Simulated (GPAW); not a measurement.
# Trigonal selenium: the dielectric function across the chains with a long-range bootstrap kernel

Trigonal selenium consists of helical chains and serves as a wide-gap absorber in thin-film solar cells. Optical design of such a cell needs the refractive index below the absorption edge. The random-phase approximation (RPA) leaves out the attraction between the excited electron and its hole. A kernel $f_{xc}=-\alpha/q^2$ restores its long-range part, with $\alpha$ fixed by the bootstrap condition. How much does it raise the dielectric function for a field in the $xy$ plane, across the chains, at zero frequency and at a photon energy below the edge?

The inputs are computed, on a cell measured by diffraction. Starting structures of one or more of the runs came from the Crystallography Open Database.

| quantity | symbol | value | unit | origin |
| --- | --- | --- | --- | --- |
| origin of the cell | $\text{cell}$ | measured (diffraction) | – | structure |
| k-point mesh of the calculation | $\mathbf{k}$ | 18×18×12 | – | setting of the run |
| cutoff for local fields | $E_{LF}$ | 60 | eV | setting of the run |
| Lorentzian broadening of the spectrum | $\eta$ | 0.1 | eV | setting of the run |
| least direct gap on the mesh, scissors shift included | $E_g^{dir}$ | 2.124 | eV | computed [1] |
| scissors shift in both calculations | $\Delta$ | 1 | eV | chosen condition |
| static RPA dielectric constant with local fields | $\varepsilon_{RPA}(0)$ | 7.544 | – | computed [2] |
| photon energy below the edge | $E_b$ | 1.486 | eV | chosen condition |
| RPA ε₁ there | $\varepsilon_{RPA}(E_b)$ | 8.750 | – | computed [2] |
| static constant without local fields (independent particles) | $\varepsilon_{IP}(0)$ | 8.930 | – | computed [2] |

[1] Computed: GPAW 26.7.0, DFT, LDA, plane-wave PAW (GPAW data sets), scalar-relativistic, bands on a dense mesh at fixed density.

[2] Computed: GPAW 26.7.0, DFT, LDA, plane-wave PAW (GPAW data sets), scalar-relativistic, linear-response TDDFT, optical limit.

## A student's solution, containing one error

I write $x=\varepsilon_{RPA}(0)-1$ and $x_0=\varepsilon_{IP}(0)-1$:

$$x=7.544-1=6.544,\qquad x_0=8.930-1=7.930.$$

The bootstrap condition leads to $x_0\varepsilon^2-b\,\varepsilon+x=0$ with

$$b=x+x_0+x\,x_0=6.544+7.930+6.544\times7.930=66.37.$$

With $4x\,x_0=4\times6.544\times7.930=207.6$, the root is $\sqrt{66.37^2-207.6}=64.79$, and the larger solution is

$$\varepsilon(0)=\frac{66.37+64.79}{2\times7.930}=8.270.$$

The rise over the RPA is $8.270-7.544=0.726$. The strength of the kernel is

$$\alpha=\frac{4\pi}{\varepsilon(0)\,x_0}=\frac{4\pi}{8.270\times7.930}=0.192.$$

At $E_b=1.486$ eV the kernel is one more interaction between charges. Interactions screen the response, so it adds to the denominator:

$$\varepsilon(E_b)=1+\frac{8.750-1}{1+0.192\times(8.750-1)/(4\pi)}=7.929.$$

The kernel therefore raises the static constant and lowers the value at $E_b$.

## Tutor's comment: an attraction cannot weaken the response

The static part is correct. The last step has the wrong sign: electron and hole attract, so $f_{xc}$ is negative and the response grows.

Two checks would have shown it. The result lies below the RPA value of 8.750 at the same energy, although the same kernel had just raised the static constant. It also lies below the static value of 8.270, whereas in a transparent region below all electronic absorption $\varepsilon_1$ must increase with photon energy.

## The kernel in the Dyson equation

The response without the long-range Coulomb term obeys, as a matrix in reciprocal-lattice vectors,

$$\bar\chi=\chi_0+\chi_0(\bar v+f_{xc})\bar\chi,\qquad \varepsilon_M=1-v_0\bar\chi_{00},\qquad v_0=\frac{4\pi}{q^2}.$$

Here $\bar v$ is the Coulomb interaction without its $\mathbf G=0$ term; it produces the local fields. The first approximation is to let $f_{xc}$ act on the head, $\mathbf G=\mathbf G'=0$, alone. The local fields can then be summed first, and for the head it holds exactly that

$$\frac{1}{\bar\chi_{00}}=\frac{1}{\bar\chi_{RPA,00}}-f_{xc}.$$

Inserting $\bar\chi_{00}=-(\varepsilon-1)q^2/4\pi$ and $f_{xc}=-\alpha/q^2$ gives

$$\varepsilon-1=\frac{\varepsilon_{RPA}-1}{1-\dfrac{\alpha}{4\pi}(\varepsilon_{RPA}-1)}.$$

The minus sign in the denominator comes directly from the attraction.

The bootstrap condition $f_{xc}=\varepsilon^{-1}(0)/\chi_0(0)$ is itself a model for the kernel. It gives $\alpha/4\pi=1/[\varepsilon(0)\,x_0]$, and elimination of $\alpha$ yields the student's quadratic. At $\varepsilon=1$ the quadratic equals $-x\,x_0<0$, so one root lies below 1 and the larger one is physical. The sum and product of the roots give the rise in closed form:

$$\varepsilon(0)-\varepsilon_{RPA}(0)=\frac{x}{x_0}\left[1-\frac{1}{\varepsilon(0)}\right].$$

For strong screening the rise thus tends to $x/x_0$, which is one unit only where local fields are negligible.

A common shortcut replaces $x_0$ by $x$. Then $(\varepsilon-1)^2=\varepsilon\,x$, and

$$\varepsilon^{(1)}(0)=1+\frac{6.544}{2}+\sqrt{\frac{6.544^2}{4}+6.544}=1+\frac{6.544}{2}+4.153=8.425.$$

## Below the edge, with the attraction restored

The second approximation is to keep the static $\alpha$ at finite photon energy. The chosen energy lies 0.638 eV below the least direct gap, so the small imaginary part left by the broadening is neglected:

$$\frac{\alpha}{4\pi}\left[\varepsilon_{RPA}(E_b)-1\right]=\frac{0.192\times(8.750-1)}{4\pi}=0.1184,$$

$$\varepsilon(E_b)=1+\frac{8.750-1}{1-0.1184}=1+\frac{8.750-1}{0.8816}=9.791.$$

The refractive index for light polarised across the chains is

$$n(E_b)=\sqrt{9.791}=3.129.$$

The rise over the RPA is $9.791-8.750=1.041$, larger than at zero frequency, because the kernel moves absorption strength to lower energies.

A bound exciton would appear as a pole below the edge, where the denominator vanishes. That requires

$$\varepsilon_c=1+\frac{4\pi}{\alpha}=1+\frac{4\pi}{0.192}=66.4.$$

The RPA value at $E_b$ is far from this. Since $\varepsilon_{RPA}$ stays finite at a three-dimensional band edge, a kernel this weak is not expected to bind a pair; this is argued, not shown. Even a stronger static $\alpha$ could not give a series of bound states.

## Local fields between the chains

The reference is a full matrix solution with the kernel on all reciprocal-lattice vectors, built on the same LDA bands and the same scissors shift.

| quantity | estimate | reference | unit | estimate less reference |
| --- | --- | --- | --- | --- |
| static constant, against the full matrix solution with the kernel on all reciprocal-lattice vectors | 8.270 | 8.281 (a) | – | −0.011 (−0.1 %) |
| static constant with ε₀ ≈ ε_RPA, same reference | 8.425 | 8.281 (a) | – | +0.14 (+1.7 %) |
| rise over the RPA | 0.726 | 0.737 (a) | – | −0.011 (−1.5 %) |
| ε₁ below the edge | 9.791 | 9.801 (a) | – | −0.010 (−0.1 %) |

(a) Full calculation, as in [2].

The static constant agrees to 0.1 %, but most of it was already in the RPA input. The rise is the sharper test, and there the closed form is 1.5 % low.

The sign of this miss is that of the part left out. At finite $\mathbf G$ the kernel offsets some of the Coulomb repulsion, weakens the local fields and so raises $\varepsilon$. If it keeps the form $-\alpha/G^2$ there, it removes a fraction $\alpha/4\pi$, roughly 1.5 %, of that repulsion. Local fields lower the susceptibility by $8.930-7.544=1.386$, so about 0.02 would be regained. This argued estimate has the right sign and the right order for the missing 0.011.

The shortcut fares worse: its rise, $8.425-7.544=0.881$, is about a fifth too large. It puts the smaller RPA susceptibility in the kernel's denominator and so makes the attraction too strong.

For selenium, then, the kernel raises the computed dielectric function across the chains by about a tenth at zero frequency and somewhat more at 1.486 eV. The electron density is bunched on the chains, and the local fields are strong enough that $x_0$ must be kept apart from $x$. The screening is also strong, which makes $\alpha$ small, and that is why the head alone suffices.

The agreement tests this reduction to the head, not the bootstrap kernel against measured selenium. Nor does it test the use of a static kernel at finite photon energy, which the reference shares. The absolute constants also depend on the chosen scissors shift. The rise depends on it less, since $x$ and $x_0$ move together and enter mainly through their ratio.

Measured cost of this study's runs, whether or not they are used above (GPAW, LDA, Se, 3 atoms, cutoff 450 eV), all on 1 thread of Intel Xeon 6975P-C (Granite Rapids), shared host:

| run | k-mesh | local-field cutoff | runs | wall time |
| --- | --- | --- | --- | --- |
| SCF | 6×6×5 | – | 1 | 11 s |
| states at fixed density | 18×18×12 | – | 1 | 19 min |
| dielectric function | 18×18×12 | 60 eV | 2 | 2 to 2.1 min each |

Each time is that of one step. Some steps read the files of earlier runs, which need not all be listed here.
